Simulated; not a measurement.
## EuSn3: which magnetic order is lowest

Does EuSn3 prefer parallel or opposed moments?

Calculated with an electronic-structure code; PBE with U = 6 eV on Eu f; plane-wave spin-polarised DFT, collinear, default PAW files, self-consistent single point.

### 1. Starting point

It takes space group Pm-3m (No. 221, cubic). Conventional cell: a = 4.764 Å, b = 4.764 Å, c = 4.764 Å, α = 90.00°, β = 90.00°, γ = 90.00°. Eu has 12 Sn at 3.37 Å nearest. Nearest to Sn lie 4 Eu at 3.37 Å and 8 Sn at 3.37 Å. Farther neighbours are not listed.

Coordinates:

```cif
data_structure
_symmetry_space_group_name_H-M 'Pm-3m'
_symmetry_Int_Tables_number 221
_cell_length_a 4.7644
_cell_length_b 4.7644
_cell_length_c 4.7644
_cell_angle_alpha 90.000
_cell_angle_beta 90.000
_cell_angle_gamma 90.000
_cell_volume 108.15
loop_
_atom_site_label
_atom_site_type_symbol
_atom_site_symmetry_multiplicity
_atom_site_Wyckoff_symbol
_atom_site_fract_x
_atom_site_fract_y
_atom_site_fract_z
_atom_site_occupancy
Eu1 Eu 1 a 0.00000 0.00000 0.00000 1
Sn1 Sn 3 c 0.00000 0.50000 0.50000 1
```

### 2. Order 1, typed as ferro +

The density is converged from the given moments; the state reached depends on that start.

All moments start parallel, the simplest order.

Contents of input.yaml:

```yaml
crystal:
  lattice:
    - [4.7644144033, 0.0, 0.0]
    - [0.0, 4.7644144033, 0.0]
    - [0.0, 0.0, 4.7644144033]
  atoms:
    - { symbol: Eu, position: [0.0, 0.0, 0.0], spin: 7.0 }
    - { symbol: Sn, position: [0.0, 0.5, 0.5] }
    - { symbol: Sn, position: [0.5, 0.5, 0.0] }
    - { symbol: Sn, position: [0.5, 0.0, 0.5] }
magnetization:
  spin_polarized: true
kpoints:
  mp_grid: { grid: [8, 8, 8] }
hamiltonian:
  xc: pbe
  hubbard: { sites: [{ species: Eu, l: f, u_eff: 6.0 }] }
scf:
  occupations: { method: fermi_dirac, width: 0.15 }
  lower_state_search: "off"
checkpoint:
  write: ground.run
  compress: false
  write_wavefunctions: false
  write_every: 100000
```

Launch:

```console
$ dft run input.yaml --threads 2 --pin off --max-ram 5120MiB --backend cpu --events-out ev --progress --plain --runs-dir out
```

Numbers of over 12 decimals in the logs are rounded to 6 here.

Output:

```text
Eu: projections on atomic orbitals take those of the free atom [Kr 4d10] 4f7 5s2 5p6 5d0 6s2, of charge +0.00 (hamiltonian.pseudopotentials.projection_atoms); the dataset's partial waves leave at most 1.0e-3 of an orbital's norm unspanned inside its sphere
Sn: projections on atomic orbitals take those of the free atom [Kr] 4d10 5s2 5p2, of charge +0.00 (hamiltonian.pseudopotentials.projection_atoms); the dataset's partial waves leave at most 5.0e-6 of an orbital's norm unspanned inside its sphere
band count auto-derived: 41, from the close of a first SCF at 40 (N_el = 59.0; filled up to band 30; 40 by the electrons, moments and atoms)
Engine: dft, aarch64-unknown-linux-gnu
Pseudopotentials: kind: paw
Pseudopotential: Eu, paw, valence charge 17, recommended cutoff 420 eV (normal), Eu.paw
Pseudopotential: Sn, paw, valence charge 14, recommended cutoff 420 eV (normal), Sn.paw
Functional definition: PBE
  parameter kappa = 0.804
  parameter beta = 0.066725
  exchange = pbe_x(kappa = kappa, mu = beta*pi^2/3)
  correlation = pbe_c(beta = beta)
Crystal: 4 atoms, lattice volume = 108.151 Å³
Basis set: ecut = 420 eV, 2103 PW (Γ)
Bands: 40, of which v1, the nominal top of the filled ones, is band 30 counted from 1 (29 counted from 0)
Symmetry: 48 space group operations
Space group: Pm-3m (ITA 221), of the structure as read, at distance tolerance 4.8e-5 Å
Magnetic group: BNS 221.92 (UNI 1594), of the structure as read, at distance tolerance 4.8e-5 Å
k-points: 35 of 512
Non-local potential: Eu, projectors of the file, l = 0: 3, l = 1: 2, l = 2: 2, l = 3: 3
Non-local potential: Sn, projectors of the file, l = 0: 2, l = 1: 2, l = 2: 2, l = 3: 2
PAW form: soft (Blöchl's): semilocal exchange-correlation on the pseudo side does not see the compensation charge
PAW one-centre angular grid: Eu, 590 points (default); XC on 64 Gauss nodes
PAW one-centre angular grid: Sn, 590 points (default); XC on 64 Gauss nodes
Initial density: superposition of atomic densities (chi_scale 0.1, normalization cell)
Starting moments: Σ|m| = 7 μB on 1 of 4 sites
Initial wavefunctions: pseudopotential atomic-orbital guess
Functional: x = pbe(κ = 0.804, μ = 0.219515), c = pbe(β = 0.066725)
SCF iter   1: F=—  HF=-26839.253906 eV  |F-HF|=—  |Δ(HF+E_count)|=         —  Δρ=1.95e-1 (↑1.95e-1 ↓1.49e-1)  dr2=4.07e0  dr2_m=2.92e1  M=7.402 μB ∫|m|=7.554 μB  β_m=1.00  ethr=3.10e-3  ⟨swp⟩=6.2  Hψ=11086  notcnv=0
preconditioner: auto → Kerker (q_TF=auto, 2.466 Å⁻¹)  [metal: Δε(μ)=0.075 eV  Ē_g=17.532 eV  σ=0.150 eV  W_gap=0.12  n_scr=26 (ndim 8)  ℏωp=27.0 eV  f_vac=0.000  D(μ)=1.73/eV (n_scr^D=6)]
spin=Collinear: Kerker preconditioning applied to the charge; magnetization (m = ρ↑ − ρ↓) channel mixes plain (no charge-response kernel on spin).
SCF iter   2: F=—  HF=-26833.900505 eV  |F-HF|=—  |Δ(HF+E_count)|=    5.35e0  Δρ=3.40e-2 (↑3.40e-2 ↓1.44e-2)  dr2=1.42e0  dr2_m=4.89e-1  M=7.145 μB ∫|m|=7.313 μB  β_m=1.00  ethr=3.10e-3  ⟨swp⟩=3.5  Hψ=7905  notcnv=0
SCF iter   3: F=—  HF=-26835.325819 eV  |F-HF|=—  |Δ(HF+E_count)|=    1.43e0  Δρ=5.69e-3 (↑5.69e-3 ↓4.05e-3)  dr2=2.28e-1  dr2_m=2.65e-3  M=7.057 μB ∫|m|=7.194 μB  β_m=1.00  ethr=2.41e-3  ⟨swp⟩=3.9  Hψ=6581  notcnv=0  defer=116
SCF iter   4: F=—  HF=-26837.793792 eV  |F-HF|=—  |Δ(HF+E_count)|=    2.47e0  Δρ=1.92e-3 (↑1.80e-3 ↓1.92e-3)  dr2=7.34e-3  dr2_m=2.10e-3  M=7.041 μB ∫|m|=7.158 μB  β_m=0.30  ethr=3.86e-4  ⟨swp⟩=3.2  Hψ=5994  notcnv=0  defer=124
SCF iter   5: F=—  HF=-26839.343773 eV  |F-HF|=—  |Δ(HF+E_count)|=    1.55e0  Δρ=3.21e-3 (↑2.69e-3 ↓3.21e-3)  dr2=2.47e-3  dr2_m=7.47e-3  M=7.034 μB ∫|m|=7.147 μB  β_m=0.30  ethr=1.24e-5  ⟨swp⟩=2.6  Hψ=6324  notcnv=0  defer=133
Mixer restart at iter 5: flushing history
spin-set hold released at iteration 5 (site moments contracting): the magnetisation degrees of freedom join the quasi-Newton model from the next iteration; the mixer history was flushed
SCF iter   6: F=—  HF=-26840.018475 eV  |F-HF|=—  |Δ(HF+E_count)|=   6.75e-1  Δρ=3.48e-3 (↑2.94e-3 ↓3.48e-3)  dr2=1.59e-3  dr2_m=9.49e-3  M=7.032 μB ∫|m|=7.142 μB  β_m=0.63  ethr=4.19e-6  ⟨swp⟩=2.6  Hψ=5726  notcnv=0  defer=128
SCF iter   7: F=—  HF=-26840.740499 eV  |F-HF|=—  |Δ(HF+E_count)|=   7.22e-1  Δρ=2.11e-3 (↑2.11e-3 ↓1.21e-3)  dr2=1.01e-3  dr2_m=2.69e-3  M=7.028 μB ∫|m|=7.132 μB  β_m=0.81  ethr=2.70e-6  ⟨swp⟩=4.0  Hψ=7886  notcnv=0  defer=122
SCF iter   8: F=—  HF=-26840.742671 eV  |F-HF|=—  |Δ(HF+E_count)|=   2.17e-3  Δρ=6.59e-4 (↑6.59e-4 ↓3.30e-4)  dr2=7.67e-4  dr2_m=5.93e-5  M=7.033 μB ∫|m|=7.138 μB  β_m=0.70  ethr=1.71e-6  ⟨swp⟩=2.1  Hψ=5043  notcnv=0  defer=123
SCF iter   9: F=—  HF=-26840.742378 eV  |F-HF|=—  |Δ(HF+E_count)|=   2.93e-4  Δρ=4.69e-4 (↑4.69e-4 ↓1.22e-4)  dr2=1.62e-4  dr2_m=7.75e-5  M=7.030 μB ∫|m|=7.135 μB  β_m=0.62  ethr=1.30e-6  ⟨swp⟩=2.0  Hψ=5031  notcnv=0  defer=123
SCF iter  10: F=—  HF=-26840.742331 eV  |F-HF|=—  |Δ(HF+E_count)|=   4.68e-5  Δρ=1.13e-4 (↑1.13e-4 ↓5.99e-5)  dr2=1.97e-5  dr2_m=5.28e-6  M=7.031 μB ∫|m|=7.136 μB  β_m=0.81  ethr=2.74e-7  ⟨swp⟩=2.0  Hψ=4005  notcnv=0  defer=123
SCF iter  11: F=—  HF=-26840.742329 eV  |F-HF|=—  |Δ(HF+E_count)|=   2.27e-6  Δρ=2.81e-5 (↑2.81e-5 ↓1.22e-5)  dr2=1.57e-6  dr2_m=2.39e-7  M=7.031 μB ∫|m|=7.136 μB  β_m=0.90  ethr=3.34e-8  ⟨swp⟩=2.0  Hψ=4775  notcnv=0  defer=124
SCF iter  12: F=—  HF=-26840.742329 eV  |F-HF|=—  |Δ(HF+E_count)|=   1.38e-9  Δρ=5.78e-6 (↑5.78e-6 ↓4.74e-6)  dr2=1.75e-7  dr2_m=2.27e-9  M=7.031 μB ∫|m|=7.136 μB  β_m=0.95  ethr=2.66e-9  ⟨swp⟩=2.0  Hψ=3990  notcnv=0  defer=124
SCF iter  13: F=-26840.742329 eV  HF=-26840.742329 eV  |F-HF|=3.07e-9  |Δ(HF+E_count)|=   1.22e-8  Δρ=1.81e-6 (↑1.81e-6 ↓1.02e-6)  dr2=3.05e-9  dr2_m=1.22e-9  M=7.031 μB ∫|m|=7.136 μB  ethr=1.69e-10  ⟨swp⟩=9.4  Hψ=10898  notcnv=0
SCF 1, on 40 bands, converged in 13 iterations: F = -26840.742329 eV; the run's SCF on all bands comes behind
  greatest PAW one-centre occupation: 1.000 electrons in one spin orbital (limit 2), on the Eu atom at site 0 (counted from 0), in its partial waves of l = 0
The result of the SCF on 40 bands, without forces or a stress, told ahead of the SCF on all bands, whose result is the run's:
SCF converged after 13 iterations
Magnetization: 7.0310 μB (33.0155 up, 25.9845 down)
Absolute magnetization: 7.1343 μB (∫|ρ↑−ρ↓|, with the PAW one-centre terms)
Spin contamination: 0.1065 ħ² per cell (⟨S²⟩ above its minimum at these occupations)
Per-site moments (μB) at R_I (Å): [(6.918599, 1.389692), (-0.00635035, 1.389692), (-0.00635035, 1.389692), (-0.00635035, 1.389692)]
Free energy (F): -26840.742329 eV
Harris-Foulkes:  -26840.742329 eV  (|F-HF|=3.07e-9)
Internal energy: -26840.621524 eV  (E = F + TS)
E sigma→0 (E₀):  -26840.681926 eV
Entropy (-TS):   -0.120805 eV (-30.201 meV/atom)
Fermi energy:    11.849481 eV
--- Per-component energies (eV) ---
  E_band       = -201.782977
  E_kinetic    = 914.003257
  E_local      = -4221.590387  (includes V_loc(G=0)·N_el)
  E_nonlocal   = 378.788332
  E_hartree    = 2264.656795
  E_xc         = -1326.843561
  E_vxc        = -493.576864  (∫ρ·V_xc dr)
  E_hubbard    = 0.208069  (on-site DFT+U / exact-exchange correction)
  E_vhub       = -20.448687  (the Hubbard potential's part of the band-sum identity)
  E_paw        = -18797.326658  (= ΣΔE_a)
  E_vpaw       = -1288.268258  (= ΣTr[D̂ρ^β])
  E_aug_tail   = -0.000001  (compensation charges beyond the density's cutoff)
  E_ewald      = -6052.517369
  E_smearing   = -0.120805  (= −TS)
  E_closure    = 0.000000  (closes the sum)
  Σ components = -26840.742329   (vs F -26840.742329, Δ=0.00e0)
--- Band table (eV; the first three rows and the last of 70) ---
  k-point 0 ↑: bands = [... 26 lower, 9.6453, 9.6453, 9.7113, 10.0408, 10.0408, 10.0408, 13.7771, 14.1043, ... 6 higher]
  k-point 1 ↑: bands = [... 26 lower, 9.6500, 9.6598, 9.7095, 10.0253, 10.0253, 10.1599, 12.9048, 13.2297, ... 6 higher]
  k-point 2 ↑: bands = [... 26 lower, 9.6605, 9.7050, 9.7122, 9.9662, 9.9662, 10.6566, 11.7236, 12.5905, ... 6 higher]
  k-point 34 ↓: bands = [... 26 lower, 14.0305, 16.6860, 16.6860, 17.3803, 17.3803, 17.3803, 17.4733, 17.4733, ... 6 higher]
Bands: 41, of which v1, the nominal top of the filled ones, is band 30 counted from 1 (29 counted from 0)
Initial density: handed on by an earlier stage of this run
Starting moments: Σ|m| = 7 μB on 1 of 4 sites; this step starts from the density that it was given
iter 1 solved again at ethr=6.84e-8 eV; its pass at ethr=3.10e-3 eV (dr2=4.03e-5 eV) is discarded
SCF iter   1: F=—  HF=-26840.742329 eV  |F-HF|=—  |Δ(HF+E_count)|=         —  Δρ=1.70e-6 (↑1.70e-6 ↓1.23e-6)  dr2=3.16e-9  dr2_m=1.18e-9  M=7.031 μB ∫|m|=7.136 μB  β_m=0.30  ethr=6.84e-8  ⟨swp⟩=3.9  Hψ=22196  notcnv=0
eigensolver tolerance schedule: the retry pair's looser diagonalisation over-reported the residual by 12779.01 of it (diagonalisation noise at 0.39 of the residual, at the tolerance the schedule requests for it); recorded, not acted on — ethr = c·dr2/N_el stays at c = 1.0e-1
preconditioner: auto → Kerker (q_TF=auto, 2.466 Å⁻¹)  [metal: Δε(μ)=0.024 eV  Ē_g=18.946 eV  σ=0.150 eV  W_gap=0.04  n_scr=26 (ndim 8)  ℏωp=27.0 eV  f_vac=0.000  D(μ)=1.55/eV (n_scr^D=6)]
spin=Collinear: Kerker preconditioning applied to the charge; magnetization (m = ρ↑ − ρ↓) channel mixes plain (no charge-response kernel on spin).
SCF iter   2: F=-26840.742329 eV  HF=-26840.742329 eV  |F-HF|=7.49e-10  |Δ(HF+E_count)|=   9.68e-9  Δρ=1.25e-6 (↑1.25e-6 ↓6.23e-7)  dr2=1.45e-9  dr2_m=6.01e-10  M=7.031 μB ∫|m|=7.136 μB  ethr=5.35e-12  ⟨swp⟩=9.7  Hψ=13577  notcnv=0
SCF 2 converged in 2 iterations: F = -26840.742329 eV  dr2 = 1.45e-9
SCF converged after 15 iterations (13 of them on 40 bands)
Magnetization: 7.0310 μB (33.0155 up, 25.9845 down)
Absolute magnetization: 7.1343 μB (∫|ρ↑−ρ↓|, with the PAW one-centre terms)
Spin contamination: 0.1065 ħ² per cell (⟨S²⟩ above its minimum at these occupations)
Per-site moments (μB) at R_I (Å): [(6.918598, 1.389692), (-0.00635011, 1.389692), (-0.00635011, 1.389692), (-0.00635011, 1.389692)]
Free energy (F): -26840.742329 eV
Harris-Foulkes:  -26840.742329 eV  (|F-HF|=7.49e-10)
Internal energy: -26840.621524 eV  (E = F + TS)
E sigma→0 (E₀):  -26840.681926 eV
Entropy (-TS):   -0.120805 eV (-30.201 meV/atom)
Fermi energy:    11.849483 eV
--- Per-component energies (eV) ---
  E_band       = -201.782173
  E_kinetic    = 914.003514
  E_local      = -4221.589591  (includes V_loc(G=0)·N_el)
  E_nonlocal   = 378.788109
  E_hartree    = 2264.655879
  E_xc         = -1326.843621
  E_vxc        = -493.576948  (∫ρ·V_xc dr)
  E_hubbard    = 0.208069  (on-site DFT+U / exact-exchange correction)
  E_vhub       = -20.448695  (the Hubbard potential's part of the band-sum identity)
  E_paw        = -18797.326510  (= ΣΔE_a)
  E_vpaw       = -1288.267995  (= ΣTr[D̂ρ^β])
  E_aug_tail   = -0.000001  (compensation charges beyond the density's cutoff)
  E_ewald      = -6052.517369
  E_smearing   = -0.120805  (= −TS)
  E_closure    = -0.000000  (closes the sum)
  Σ components = -26840.742329   (vs F -26840.742329, Δ=0.00e0)
--- Band table (eV; the first three rows and the last of 70) ---
  k-point 0 ↑: bands = [... 26 lower, 9.6453, 9.6453, 9.7113, 10.0408, 10.0408, 10.0408, 13.7771, 14.1043, ... 7 higher]
  k-point 1 ↑: bands = [... 26 lower, 9.6500, 9.6598, 9.7095, 10.0253, 10.0253, 10.1599, 12.9048, 13.2297, ... 7 higher]
  k-point 2 ↑: bands = [... 26 lower, 9.6605, 9.7050, 9.7122, 9.9662, 9.9662, 10.6567, 11.7236, 12.5905, ... 7 higher]
  k-point 34 ↓: bands = [... 26 lower, 14.0305, 16.6860, 16.6860, 17.3803, 17.3803, 17.3803, 17.4733, 17.4733, ... 7 higher]
Occupation matrices written to <dir>
```

The job ended after 39 s (2 threads of Arm Neoverse N1, shared host; peak memory 0.58 GiB).

The column dr2 measures how far the density is from self-consistency, as an energy; F and HF (Harris–Foulkes) agree once it is small.

Site moment by atom:

```csv
atom,site moment (μB)
Eu1,6.92
Sn2,-0.01
Sn3,-0.01
Sn4,-0.01
```

The run ends ferromagnetic, with moments up to 6.92 μB.

### 3. Start 2: antiferro q=(1/2,1/2,1/2) +−

Wavevectors q are in fractions of the reciprocal vectors of the first cell as typed.

Opposed moments come next; the k mesh has the same density, so that energies compare.

This order needs a doubled cell of 8 atoms.

input.yaml, the sections that differ from step 2:

```yaml
crystal:
  lattice:
    - [9.5288288066, 0.0, 0.0]
    - [4.7644144033, 4.7644144033, 0.0]
    - [4.7644144033, 0.0, 4.7644144033]
  atoms:
    - { symbol: Eu, position: [0.0, 0.0, 0.0], spin: 7.0 }
    - { symbol: Eu, position: [0.5, 0.0, 0.0], spin: -7.0 }
    - { symbol: Sn, position: [0.5, 0.5, 0.5] }
    - { symbol: Sn, position: [0.0, 0.5, 0.5] }
    - { symbol: Sn, position: [0.0, 0.5, 0.0] }
    - { symbol: Sn, position: [0.5, 0.5, 0.0] }
    - { symbol: Sn, position: [0.0, 0.0, 0.5] }
    - { symbol: Sn, position: [0.5, 0.0, 0.5] }
kpoints:
  mp_grid: { grid: [4, 8, 8] }
# magnetization, hamiltonian, scf, checkpoint: as in step 2
```

Output:

```text
[...]
Crystal: 8 atoms, lattice volume = 216.301 Å³
Basis set: ecut = 420 eV, 4279 PW (Γ)
Bands: 80, of which v1, the nominal top of the filled ones, is band 59 counted from 1 (58 counted from 0)
Symmetry: 48 space group operations
[...]
k-points: 19 of 256
[...]
Starting moments: Σ|m| = 14 μB on 2 of 8 sites
Starting magnetic order: antiferromagnet; a translation exchanges its spin sublattices: spin-degenerate at every k-point
[...]
SCF iter   1: F=—  HF=-53678.633814 eV  |F-HF|=—  |Δ(HF+E_count)|=         —  Δρ=1.74e-1 (↑1.74e-1 ↓1.74e-1)  dr2=8.28e0  dr2_m=5.85e1  M=0.000 μB ∫|m|=15.273 μB  β_m=1.00  ethr=3.10e-3  ⟨swp⟩=6.5  Hψ=6250  notcnv=0
[...]
SCF iter  10: F=—  HF=-53681.432391 eV  |F-HF|=—  |Δ(HF+E_count)|=   6.24e-2  Δρ=2.65e-4 (↑2.65e-4 ↓2.65e-4)  dr2=3.50e-5  dr2_m=1.29e-4  M=0.000 μB ∫|m|=14.366 μB  β_m=0.30  ethr=2.74e-7  ⟨swp⟩=3.0  Hψ=2643  notcnv=0  defer=64
[...]
spin-set hold released at iteration 10 (settled: charge residual and site-moment steps within their bounds): the magnetisation degrees of freedom join the quasi-Newton model from the next iteration; the mixer history was flushed
SCF iter  11: F=—  HF=-53681.463040 eV  |F-HF|=—  |Δ(HF+E_count)|=   3.06e-2  Δρ=2.14e-4 (↑2.14e-4 ↓2.14e-4)  dr2=4.72e-5  dr2_m=7.83e-5  M=0.000 μB ∫|m|=14.367 μB  β_m=0.65  ethr=2.97e-8  ⟨swp⟩=3.5  Hψ=3694  notcnv=0  defer=64
[...]
SCF iter  15: F=-53681.494269 eV  HF=-53681.494269 eV  |F-HF|=1.76e-8  |Δ(HF+E_count)|=   3.73e-7  Δρ=1.64e-6 (↑1.64e-6 ↓1.64e-6)  dr2=2.92e-8  dr2_m=2.10e-9  M=0.000 μB ∫|m|=14.364 μB  ethr=8.47e-11  ⟨swp⟩=15.8  Hψ=9862  notcnv=0
SCF 1, on 80 bands, converged in 15 iterations: F = -53681.494269 eV; the run's SCF on all bands comes behind
[...]
SCF converged after 15 iterations
Magnetization: 0.0000 μB (59.0000 up, 59.0000 down)
Absolute magnetization: 14.3668 μB (∫|ρ↑−ρ↓|, with the PAW one-centre terms)
[...]
Per-site moments (μB) at R_I (Å): [(6.932953, 1.389692), (-6.932953, 1.389692), (1.596244052289243e-16, 1.389692), (-1.596244052289243e-16, 1.389692), (2.1022920947789518e-17, 1.389692), (-2.1022920947789518e-17, 1.389692), (6.125041455591884e-16, 1.389692), (-6.125041455591884e-16, 1.389692)]
Free energy (F): -53681.494269 eV
[...]
Internal energy: -53681.253043 eV  (E = F + TS)
E sigma→0 (E₀):  -53681.373656 eV
Entropy (-TS):   -0.241226 eV (-30.153 meV/atom)
Fermi energy:    11.848721 eV
[...]
--- Band table (eV; the first three rows and the last of 38) ---
  k-point 0 ↑: bands = [... 55 lower, 9.9341, 9.9341, 9.9341, 13.6069, 13.9605, 13.9605, 13.9605, 14.0652, ... 17 higher]
  k-point 1 ↑: bands = [... 55 lower, 9.9327, 9.9327, 10.0532, 12.8945, 13.2513, 13.2513, 13.9725, 14.4331, ... 17 higher]
  k-point 2 ↑: bands = [... 55 lower, 9.9602, 9.9602, 10.6263, 11.7322, 12.5987, 12.5987, 14.5356, 14.6039, ... 17 higher]
  k-point 18 ↓: bands = [... 55 lower, 10.3917, 10.3917, 11.5298, 11.7074, 12.4906, 12.4906, 12.6474, 12.6474, ... 17 higher]
Bands: 82, of which v1, the nominal top of the filled ones, is band 59 counted from 1 (58 counted from 0)
[...]
SCF iter   3: F=-53681.494269 eV  HF=-53681.494269 eV  |F-HF|=1.33e-9  |Δ(HF+E_count)|=   8.42e-9  Δρ=8.78e-7 (↑8.78e-7 ↓8.78e-7)  dr2=3.03e-9  dr2_m=9.31e-10  M=0.000 μB ∫|m|=14.364 μB  ethr=7.32e-12  ⟨swp⟩=1.6  Hψ=4423  notcnv=0
SCF 2 converged in 3 iterations: F = -53681.494269 eV  dr2 = 3.03e-9
SCF converged after 18 iterations (15 of them on 80 bands)
Magnetization: 0.0000 μB (59.0000 up, 59.0000 down)
Absolute magnetization: 14.3669 μB (∫|ρ↑−ρ↓|, with the PAW one-centre terms)
[...]
Per-site moments (μB) at R_I (Å): [(6.932973, 1.389692), (-6.932973, 1.389692), (-2.3352396546029873e-16, 1.389692), (2.3352396546029873e-16, 1.389692), (-1.733168404859541e-16, 1.389692), (1.733168404859541e-16, 1.389692), (8.672470148229084e-16, 1.389692), (-8.672470148229084e-16, 1.389692)]
Free energy (F): -53681.494269 eV
[...]
Internal energy: -53681.253044 eV  (E = F + TS)
E sigma→0 (E₀):  -53681.373656 eV
Entropy (-TS):   -0.241225 eV (-30.153 meV/atom)
Fermi energy:    11.848717 eV
[...]
--- Band table (eV; the first three rows and the last of 38) ---
  k-point 0 ↑: bands = [... 55 lower, 9.9339, 9.9339, 9.9339, 13.6069, 13.9605, 13.9605, 13.9605, 14.0652, ... 19 higher]
  k-point 1 ↑: bands = [... 55 lower, 9.9326, 9.9326, 10.0531, 12.8945, 13.2513, 13.2513, 13.9725, 14.4331, ... 19 higher]
  k-point 2 ↑: bands = [... 55 lower, 9.9601, 9.9601, 10.6263, 11.7322, 12.5987, 12.5987, 14.5356, 14.6039, ... 19 higher]
  k-point 18 ↓: bands = [... 55 lower, 10.3916, 10.3916, 11.5298, 11.7074, 12.4906, 12.4906, 12.6474, 12.6474, ... 19 higher]
Occupation matrices written to <dir>
```

Elapsed: 64 s, on 2 threads; peak memory 0.98 GiB; 2.1 min of CPU time.

Site moment by atom:

```csv
atom,site moment (μB)
Eu1,6.93
Eu2,-6.93
Sn3,0.00
Sn4,0.00
Sn5,0.00
Sn6,0.00
Sn7,0.00
Sn8,0.00
```

The run ends antiferromagnetic, with moments up to 6.93 μB, 1.20 meV an atom below the first run in free energy.

(Continued in part 2 of 2.)

[Logs and program files are shortened in this print: banners, set-up blocks, solver, clock and traceback lines can be left out without a mark of their own.]

[Logs are printed without paths, hosts, clocks, repeated set-up lines and the standing remarks that a program may print on its own settings, such as how far it seeks lower states.]

[Hosts, paths, dates, database ids (printed as entryN), source tags and the programs' standing remarks are cut or masked in the printed files.]

[Where a cell is said to come from a database of computed structures, the database is the Materials Project.]
